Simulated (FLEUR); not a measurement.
# GdCu: parallel and opposed starts

Aim: find out whether GdCu carries moments, and which collinear order costs least.

Main program and level: FLEUR MaX-R8.1; PBE with U = 6.7 eV, J = 0.7 eV on Gd f; all-electron FLAPW, Dirac cores, scalar-relativistic bands.

Most raw output is cut from this account.

## 1. The starting structure

The structure is cubic, space group Pm-3m (No. 221). Conventional cell: a = 3.502 Å, b = 3.502 Å, c = 3.502 Å, α = 90.00°, β = 90.00°, γ = 90.00°. Gd has 8 Cu at 3.03 Å nearest. Nearest to Cu lie 8 Gd at 3.03 Å. Farther neighbours are not listed.

As a file:

```xyz
2
Lattice="3.5020 0.0000 0.0000 0.0000 3.5020 0.0000 0.0000 0.0000 3.5020" Properties=species:S:1:pos:R:3 pbc="T T T"
Gd    1.7510    1.7510    1.7510
Cu    0.0000    0.0000    0.0000
```

## 2. Order 1, typed as ferro +

The parallel start comes first: it shows whether parallel moments hold. A Hubbard U acts on the open shell, since semilocal functionals spread its electrons too much.

The file n_mmp_mat seeds the f occupations with whole cubic orbitals by Hund's first rule, so that the U acts from the first pass. inpgen writes inp.xml from crystal.txt; cutoffs, mixing, functional, smearing and local orbitals are then set in the file. The k list default-1 (kpts.xml, not shown) is a Γ-centred 6×6×6 mesh; where the ranks do not divide the number of points, some are split in two of half the weight.

inp.xml

```
<?xml version="1.0" encoding="UTF-8" standalone="no"?>
<fleurInput fleurInputVersion="0.39">
   <comment>
      GdCu
   </comment>
   <calculationSetup>
      <cutoffs Kmax="3.6" Gmax="10.8" GmaxXC="10.8" numbands="0"/>
      <scfLoop itmax="130" minDistance="0.0001" maxIterBroyd="15" imix="Anderson" alpha="0.05" precondParam="0.0" spinf="2.0" sdNocoIR="T"/>
      <coreElectrons ctail="T" frcor="F" kcrel="0" coretail_lmax="0"/>
      <xcFunctional name="pbe" relativisticCorrections="F"/>
      <magnetism jspins="2"/>
      <soc l_soc="F" theta="0.0" phi="0.0" spav="F"/>
      <expertModes spex="0" secvar="F"/>
      <geometryOptimization l_f="F" forcealpha="1.0" forcemix="BFGS" epsdisp="0.00001" epsforce="0.00001"/>
      <ldaU l_linMix="F" mixParam="0.05" spinf="1.0"/>
   </calculationSetup>
   <cell>
      <bzIntegration valenceElectrons="29.0" mode="hist" fermiSmearingEnergy="0.00293995">
         <kPointListSelection listName="default-1"/>
         <xi:include xmlns:xi="http://www.w3.org/2001/XInclude" href="kpts.xml"> </xi:include>
      </bzIntegration>
      <xi:include xmlns:xi="http://www.w3.org/2001/XInclude" href="sym.xml"> </xi:include>
      <bulkLattice scale="1.0">
         <bravaisMatrix>
            <row-1>    6.6178208883491996     0.0000000000000000     0.0000000000000000</row-1>
            <row-2>    0.0000000000000000     6.6178208883491996     0.0000000000000000</row-2>
            <row-3>    0.0000000000000000     0.0000000000000000     6.6178208883491996</row-3>
         </bravaisMatrix>
      </bulkLattice>
   </cell>
   <atomSpecies>
      <species name="Gadolinium7.001" element="Gd" atomicNumber="64">
         <mtSphere radius="2.79" gridPoints="923" logIncrement="0.014"/>
         <atomicCutoffs lmax="10" lnonsphr="8"/>
         <electronConfig flipSpins="F">
            <coreConfig>(1s1/2) (2s1/2) (2p1/2) (2p3/2) (3s1/2) (3p1/2) (3p3/2) (4s1/2) (3d3/2) (3d5/2) (4p1/2) (4p3/2) (4d3/2) (4d5/2)</coreConfig>
            <valenceConfig>(5s1/2) (5p1/2) (5p3/2) (6s1/2) (4f5/2) (4f7/2) (5d3/2) (5d5/2)</valenceConfig>
            <stateOccupation state="(4f5/2)" spinUp="2.5005" spinDown="0.4995"/>
            <stateOccupation state="(4f7/2)" spinUp="4.0" spinDown="0.0"/>
            <stateOccupation state="(5d3/2)" spinUp="0.4" spinDown="0.0"/>
            <stateOccupation state="(5d5/2)" spinUp="0.6" spinDown="0.0"/>
         </electronConfig>
         <energyParameters s="6" p="6" d="5" f="4"/>
         <ldaU l="3" U="6.7" J="0.7" l_amf="F"/>
         <lo type="SCLO" l="0" n="5" eDeriv="0"/>
         <lo type="SCLO" l="1" n="5" eDeriv="0"/>
      </species>
      <species name="Copper (Cu)" element="Cu" atomicNumber="29">
         <mtSphere radius="2.79" gridPoints="923" logIncrement="0.014"/>
         <atomicCutoffs lmax="10" lnonsphr="8"/>
         <electronConfig flipSpins="F">
            <coreConfig>(1s1/2) (2s1/2) (2p1/2) (2p3/2) (3s1/2) (3p1/2) (3p3/2)</coreConfig>
            <valenceConfig>(4s1/2) (3d3/2) (3d5/2)</valenceConfig>
            <stateOccupation state="(4s1/2)" spinUp="0.500000" spinDown="0.500000"/>
         </electronConfig>
         <energyParameters s="4" p="4" d="3" f="4"/>
      </species>
   </atomSpecies>
   <atomGroups>
      <atomGroup species="Gadolinium7.001">
         <relPos label="                   1">1.000/2.000 1.000/2.000 1.000/2.000</relPos>
         <force calculate="T" relaxXYZ="TTT"/>
      </atomGroup>
      <atomGroup species="Copper (Cu)">
         <relPos label="                   2">.0000000000 .0000000000 .0000000000</relPos>
         <force calculate="T" relaxXYZ="TTT"/>
      </atomGroup>
   </atomGroups>
   <output dos="F" band="F" slice="F">
      <bandDOS minEnergy="-.5*Htr" maxEnergy="0.5*Htr" sigma="0.015" storeEVData="T"/>
      <plotting iplot="0" polar="F">
         <plot TwoD="T" vec1="  1.0  0.0  0.0" vec2="  0.0  1.0  0.0" vec3="  0.0  0.0  1.0" zero="  0.0  0.0  0.0" file="plot"/>
      </plotting>
      <moessbauerParams electricFieldGradient="F" isomerShift="F" coreHyperfine="F" valenceHyperfine="F"/>
   </output>
</fleurInput>
```

crystal.txt

```
GdCu
&input film=F cartesian=F /
3.50200000000  0.00000000000  0.00000000000
0.00000000000  3.50200000000  0.00000000000
0.00000000000  0.00000000000  3.50200000000
1.8897261246
1.0 1.0 1.0

2
64 0.50000000000  0.50000000000  0.50000000000 : 7.001
29 0.00000000000  0.00000000000  0.00000000000

&kpt div1=6 div2=6 div3=6 gamma=T /
```

Started as:

```
$ OMP_NUM_THREADS=1 inpgen -f crystal.txt > inpgen.log  # inp.xml is then edited as shown
$ OMP_NUM_THREADS=1 mpirun -n 4 fleur_MPI > fleur.log
```

The job ended after 10 s (4 MPI ranks of AMD EPYC 9R45 (Zen 5), shared host; peak memory 0.28 GiB; 40 s of CPU time).

Read from the output:

| Quantity | Value |
| --- | --- |
| free energy | -351995.7600 eV |
| program's band gap on this mesh (in a metal only a level spacing) | 0.02186 eV |
| magnetization | 7.266 μB |
| final state | ferromagnetic |
| largest moment | 7.147 μB |

After 24 cycles the largest moment stands at 7.15 μB.

## 3. Run 2 (antiferro q=(0,1/2,1/2) +-)

Reversing part of the moments tests the sign of the couplings between them.

The cell is doubled to 4 atoms to hold this order. The mesh is halved along the doubled vector, so that both cells sample the same points. The k list default-1 (kpts.xml, not shown) is a Γ-centred 6×3×6 mesh.

inp.xml, as its differences from that of step 2:

```diff
@@ -17,3 +17,3 @@
    <cell>
-      <bzIntegration valenceElectrons="29.0" mode="hist" fermiSmearingEnergy="0.00293995">
+      <bzIntegration valenceElectrons="58.0" mode="hist" fermiSmearingEnergy="0.00293995">
          <kPointListSelection listName="default-1"/>
@@ -25,4 +25,4 @@
             <row-1>    6.6178208883491996     0.0000000000000000     0.0000000000000000</row-1>
-            <row-2>    0.0000000000000000     6.6178208883491996     0.0000000000000000</row-2>
-            <row-3>    0.0000000000000000     0.0000000000000000     6.6178208883491996</row-3>
+            <row-2>    0.0000000000000000    13.2356417766983991     0.0000000000000000</row-2>
+            <row-3>    0.0000000000000000     6.6178208883491996     6.6178208883491996</row-3>
          </bravaisMatrix>
@@ -47,2 +47,18 @@
       </species>
+      <species name="Gadolinium-7.001" element="Gd" atomicNumber="64">
+         <mtSphere radius="2.79" gridPoints="923" logIncrement="0.014"/>
+         <atomicCutoffs lmax="10" lnonsphr="8"/>
+         <electronConfig flipSpins="F">
+            <coreConfig>(1s1/2) (2s1/2) (2p1/2) (2p3/2) (3s1/2) (3p1/2) (3p3/2) (4s1/2) (3d3/2) (3d5/2) (4p1/2) (4p3/2) (4d3/2) (4d5/2)</coreConfig>
+            <valenceConfig>(5s1/2) (5p1/2) (5p3/2) (6s1/2) (4f5/2) (4f7/2) (5d3/2) (5d5/2)</valenceConfig>
+            <stateOccupation state="(4f5/2)" spinUp="0.4995" spinDown="2.5005"/>
+            <stateOccupation state="(4f7/2)" spinUp="0.0" spinDown="4.0"/>
+            <stateOccupation state="(5d3/2)" spinUp="0.0" spinDown="0.4"/>
+            <stateOccupation state="(5d5/2)" spinUp="0.0" spinDown="0.6"/>
+         </electronConfig>
+         <energyParameters s="6" p="6" d="5" f="4"/>
+         <ldaU l="3" U="6.7" J="0.7" l_amf="F"/>
+         <lo type="SCLO" l="0" n="5" eDeriv="0"/>
+         <lo type="SCLO" l="1" n="5" eDeriv="0"/>
+      </species>
       <species name="Copper (Cu)" element="Cu" atomicNumber="29">
@@ -60,3 +76,7 @@
       <atomGroup species="Gadolinium7.001">
-         <relPos label="                   1">1.000/2.000 1.000/2.000 1.000/2.000</relPos>
+         <relPos label="                   1">1.000/2.000 .0000000000 1.000/2.000</relPos>
+         <force calculate="T" relaxXYZ="TTT"/>
+      </atomGroup>
+      <atomGroup species="Gadolinium-7.001">
+         <relPos label="                   2">1.000/2.000 1.000/2.000 1.000/2.000</relPos>
          <force calculate="T" relaxXYZ="TTT"/>
@@ -64,3 +84,4 @@
       <atomGroup species="Copper (Cu)">
-         <relPos label="                   2">.0000000000 .0000000000 .0000000000</relPos>
+         <relPos label="                   3">.0000000000 .0000000000 .0000000000</relPos>
+         <relPos label="                   4">.0000000000 1.000/2.000 .0000000000</relPos>
          <force calculate="T" relaxXYZ="TTT"/>
```

crystal.txt

```
GdCu
&input film=F cartesian=F /
3.50200000000  0.00000000000  0.00000000000
0.00000000000  7.00400000000  0.00000000000
0.00000000000  3.50200000000  3.50200000000
1.8897261246
1.0 1.0 1.0

4
64 0.50000000000  0.00000000000  0.50000000000 : 7.001
64 0.50000000000  0.50000000000  0.50000000000 : -7.001
29 0.00000000000  0.00000000000  0.00000000000
29 0.00000000000  0.50000000000  0.00000000000

&kpt div1=6 div2=3 div3=6 gamma=T /
```

Run time: 30 s. Hardware: 4 MPI ranks; peak memory 0.43 GiB; 2 min of CPU time.

Spin moment in the muffin-tin sphere by atom:

```
atom  spin moment in the muffin-tin sphere (μB)
 Gd1                                       7.21
 Gd2                                      -7.21
 Cu3                                       0.00
 Cu4                                       0.00
```

Numbers from this step:

```
free energy                                                       : -703991.5657 eV
program's band gap on this mesh (in a metal only a level spacing) : 8.88e-8 eV
magnetization                                                     : 0 μB
final state                                                       : antiferromagnetic
```

It lies 22.9 meV a seeded atom under the first start, and its largest moment is 7.21 μB against 7.15 μB.

## 4. Start 3: antiferro q=(1/2,1/2,1/2) +-

An opposed order shows whether neighbours prefer unlike signs.

This order needs a doubled cell of 4 atoms. The mesh is halved along the doubled vector, so that both cells sample the same points. The k list default-1 (kpts.xml, not shown) is a Γ-centred 3×6×6 mesh.

inp.xml, as its differences from that of step 3:

```diff
@@ -24,5 +24,5 @@
          <bravaisMatrix>
-            <row-1>    6.6178208883491996     0.0000000000000000     0.0000000000000000</row-1>
-            <row-2>    0.0000000000000000    13.2356417766983991     0.0000000000000000</row-2>
-            <row-3>    0.0000000000000000     6.6178208883491996     6.6178208883491996</row-3>
+            <row-1>   13.2356417766983991     0.0000000000000000     0.0000000000000000</row-1>
+            <row-2>    6.6178208883491996     6.6178208883491996     0.0000000000000000</row-2>
+            <row-3>    6.6178208883491996     0.0000000000000000     6.6178208883491996</row-3>
          </bravaisMatrix>
@@ -76,3 +76,3 @@
       <atomGroup species="Gadolinium7.001">
-         <relPos label="                   1">1.000/2.000 .0000000000 1.000/2.000</relPos>
+         <relPos label="                   1">1.000/2.000 1.000/2.000 1.000/2.000</relPos>
          <force calculate="T" relaxXYZ="TTT"/>
@@ -80,3 +80,3 @@
       <atomGroup species="Gadolinium-7.001">
-         <relPos label="                   2">1.000/2.000 1.000/2.000 1.000/2.000</relPos>
+         <relPos label="                   2">.0000000000 1.000/2.000 1.000/2.000</relPos>
          <force calculate="T" relaxXYZ="TTT"/>
@@ -84,4 +84,4 @@
       <atomGroup species="Copper (Cu)">
-         <relPos label="                   3">.0000000000 .0000000000 .0000000000</relPos>
-         <relPos label="                   4">.0000000000 1.000/2.000 .0000000000</relPos>
+         <relPos label="                   3">-1.000/4.000 .0000000000 .0000000000</relPos>
+         <relPos label="                   4">1.000/4.000 .0000000000 .0000000000</relPos>
          <force calculate="T" relaxXYZ="TTT"/>
```

crystal.txt

```
GdCu
&input film=F cartesian=F /
7.00400000000  0.00000000000  0.00000000000
3.50200000000  3.50200000000  0.00000000000
3.50200000000  0.00000000000  3.50200000000
1.8897261246
1.0 1.0 1.0

4
64 0.75000000000  0.50000000000  0.50000000000 : 7.001
64 0.25000000000  0.50000000000  0.50000000000 : -7.001
29 0.00000000000  0.00000000000  0.00000000000
29 0.50000000000  0.00000000000  0.00000000000

&kpt div1=3 div2=6 div3=6 gamma=T /
```

It took 20 s on 4 MPI ranks; peak memory 0.38 GiB; 81 s of CPU time.

Spin moment in the muffin-tin sphere by atom:

```
atom  spin moment in the muffin-tin sphere (μB)
 Gd1                                       7.12
 Gd2                                      -7.12
 Cu3                                       0.00
 Cu4                                       0.00
```

Read from the output:

* free energy: -703991.5179 eV
* program's band gap on this mesh (in a metal only a level spacing): 0 eV
* magnetization: 0 μB
* final state: antiferromagnetic

It lies 1.08 meV a seeded atom over the first start, and its largest moment is 7.12 μB against 7.15 μB.

## 5. Energies of the orders

Free energies are divided by the number of seeded atoms, so that cells of unlike size compare. Wavevectors q in the names are fractions of the primitive cell's reciprocal vectors.

Orders:

```
                       start        final state  typed order kept  energy over the lowest (meV a seeded atom)  largest sphere moment (μB)  net moment (μB a primitive cell)  mesh matched  CPU time (s)
                     ferro +      ferromagnetic               yes                                       22.85                       7.147                             7.266           yes         39.77
  antiferro q=(0,1/2,1/2) +-  antiferromagnetic               yes                                           0                       7.206                                 0           yes         120.8
antiferro q=(1/2,1/2,1/2) +-  antiferromagnetic               yes                                       23.93                       7.124                                 0           yes         80.84
```

## 6. Spin–orbit coupling, moments along [001]

Spin–orbit coupling ties the spins to the lattice and lets orbital moments form.

A new self-consistent run of the start antiferro q=(0,1/2,1/2) +-, with the moments along z. Here n_mmp_mat seeds f states of whole m by Hund's three rules. The k list default-1 (kpts.xml, not shown) is a Γ-centred 6×3×6 mesh.

inp.xml, as its differences from that of step 2:

```diff
@@ -6,3 +6,3 @@
    <calculationSetup>
-      <cutoffs Kmax="3.6" Gmax="10.8" GmaxXC="10.8" numbands="0"/>
+      <cutoffs Kmax="3.6" Gmax="10.8" GmaxXC="10.8" numbands="138"/>
       <scfLoop itmax="130" minDistance="0.0001" maxIterBroyd="15" imix="Anderson" alpha="0.05" precondParam="0.0" spinf="2.0" sdNocoIR="T"/>
@@ -11,3 +11,3 @@
       <magnetism jspins="2"/>
-      <soc l_soc="F" theta="0.0" phi="0.0" spav="F"/>
+      <soc l_soc="T" theta="0.0" phi="0.0" spav="F"/>
       <expertModes spex="0" secvar="F"/>
@@ -17,3 +17,3 @@
    <cell>
-      <bzIntegration valenceElectrons="29.0" mode="hist" fermiSmearingEnergy="0.00293995">
+      <bzIntegration valenceElectrons="58.0" mode="hist" fermiSmearingEnergy="0.00293995">
          <kPointListSelection listName="default-1"/>
@@ -25,4 +25,4 @@
             <row-1>    6.6178208883491996     0.0000000000000000     0.0000000000000000</row-1>
-            <row-2>    0.0000000000000000     6.6178208883491996     0.0000000000000000</row-2>
-            <row-3>    0.0000000000000000     0.0000000000000000     6.6178208883491996</row-3>
+            <row-2>    0.0000000000000000    13.2356417766983991     0.0000000000000000</row-2>
+            <row-3>    0.0000000000000000     6.6178208883491996     6.6178208883491996</row-3>
          </bravaisMatrix>
@@ -47,2 +47,18 @@
       </species>
+      <species name="Gadolinium-7.001" element="Gd" atomicNumber="64">
+         <mtSphere radius="2.79" gridPoints="923" logIncrement="0.014"/>
+         <atomicCutoffs lmax="10" lnonsphr="8"/>
+         <electronConfig flipSpins="F">
+            <coreConfig>(1s1/2) (2s1/2) (2p1/2) (2p3/2) (3s1/2) (3p1/2) (3p3/2) (4s1/2) (3d3/2) (3d5/2) (4p1/2) (4p3/2) (4d3/2) (4d5/2)</coreConfig>
+            <valenceConfig>(5s1/2) (5p1/2) (5p3/2) (6s1/2) (4f5/2) (4f7/2) (5d3/2) (5d5/2)</valenceConfig>
+            <stateOccupation state="(4f5/2)" spinUp="0.4995" spinDown="2.5005"/>
+            <stateOccupation state="(4f7/2)" spinUp="0.0" spinDown="4.0"/>
+            <stateOccupation state="(5d3/2)" spinUp="0.0" spinDown="0.4"/>
+            <stateOccupation state="(5d5/2)" spinUp="0.0" spinDown="0.6"/>
+         </electronConfig>
+         <energyParameters s="6" p="6" d="5" f="4"/>
+         <ldaU l="3" U="6.7" J="0.7" l_amf="F"/>
+         <lo type="SCLO" l="0" n="5" eDeriv="0"/>
+         <lo type="SCLO" l="1" n="5" eDeriv="0"/>
+      </species>
       <species name="Copper (Cu)" element="Cu" atomicNumber="29">
@@ -60,3 +76,7 @@
       <atomGroup species="Gadolinium7.001">
-         <relPos label="                   1">1.000/2.000 1.000/2.000 1.000/2.000</relPos>
+         <relPos label="                   1">1.000/2.000 .0000000000 1.000/2.000</relPos>
+         <force calculate="T" relaxXYZ="TTT"/>
+      </atomGroup>
+      <atomGroup species="Gadolinium-7.001">
+         <relPos label="                   2">1.000/2.000 1.000/2.000 1.000/2.000</relPos>
          <force calculate="T" relaxXYZ="TTT"/>
@@ -64,3 +84,4 @@
       <atomGroup species="Copper (Cu)">
-         <relPos label="                   2">.0000000000 .0000000000 .0000000000</relPos>
+         <relPos label="                   3">.0000000000 .0000000000 .0000000000</relPos>
+         <relPos label="                   4">.0000000000 1.000/2.000 .0000000000</relPos>
          <force calculate="T" relaxXYZ="TTT"/>
```

crystal.txt

```
GdCu
&input film=F cartesian=F /
3.50200000000  0.00000000000  0.00000000000
0.00000000000  7.00400000000  0.00000000000
0.00000000000  3.50200000000  3.50200000000
1.8897261246
1.0 1.0 1.0

4
64 0.50000000000  0.00000000000  0.50000000000 : 7.001
64 0.50000000000  0.50000000000  0.50000000000 : -7.001
29 0.00000000000  0.00000000000  0.00000000000
29 0.00000000000  0.50000000000  0.00000000000

&soc 0.0000000 0.0000000 /
&kpt div1=6 div2=3 div3=6 gamma=T /
```

Run time: 2.1 min. Hardware: 4 MPI ranks; peak memory 0.7 GiB; 8.5 min of CPU time.

Spin moment in the muffin-tin sphere by atom:

| atom | spin moment in the muffin-tin sphere (μB) |
| --- | --- |
| Gd1 | 7.20 |
| Gd2 | -7.20 |
| Cu3 | 0.00 |
| Cu4 | 0.00 |

Numbers from this step:

| Quantity | Value |
| --- | --- |
| free energy | -703992.3225 eV |
| program's band gap on this mesh (in a metal only a level spacing) | 0 eV |
| magnetization | 0 μB |
| final state | antiferromagnetic |
| orbital moment along the spin | -0.01237 μB |

Orbital moment in the sphere, along the spin axis by atom:

```csv
atom,"orbital moment in the sphere, along the spin axis (μB)"
Gd1,-0.0124
Gd2,0.0124
Cu3,0.0000
Cu4,0.0000
```

## 7. What came out

| Item | Value |
| --- | --- |
| lowest state found | antiferromagnetic (typed antiferro q=(0,1/2,1/2) +-) |
| largest site spin moment | 7.21 μB |
| next finished state | ferromagnetic, 22.9 meV a seeded atom higher |
| orbital moment on the atom of largest spin, along its spin (spin–orbit run) | -0.0124 μB |
| spin plus orbital moment | Gd 7.18 μB |

In words: The lowest state found is antiferromagnetic, reached from the start antiferro q=(0,1/2,1/2) +-, with moments up to 7.21 μB. The next finished state costs 23 meV a seeded atom. The shell is near half filling, where Hund's rules give no orbital moment. This is the lowest of 3 finished starts, no proof of the ground state. The f shell is half filled, so the spin-only picture is fair.

[Logs and program files are shortened in this print: banners, set-up blocks, solver, clock and traceback lines can be left out without a mark of their own.]

[Logs are printed without paths, hosts, clocks, repeated set-up lines and the standing remarks that a program may print on its own settings, such as how far it seeks lower states.]

[Hosts, paths, dates, database ids (printed as entryN), source tags and the programs' standing remarks are cut or masked in the printed files.]

[Where a cell is said to come from a database of computed structures, the database is the Materials Project.]
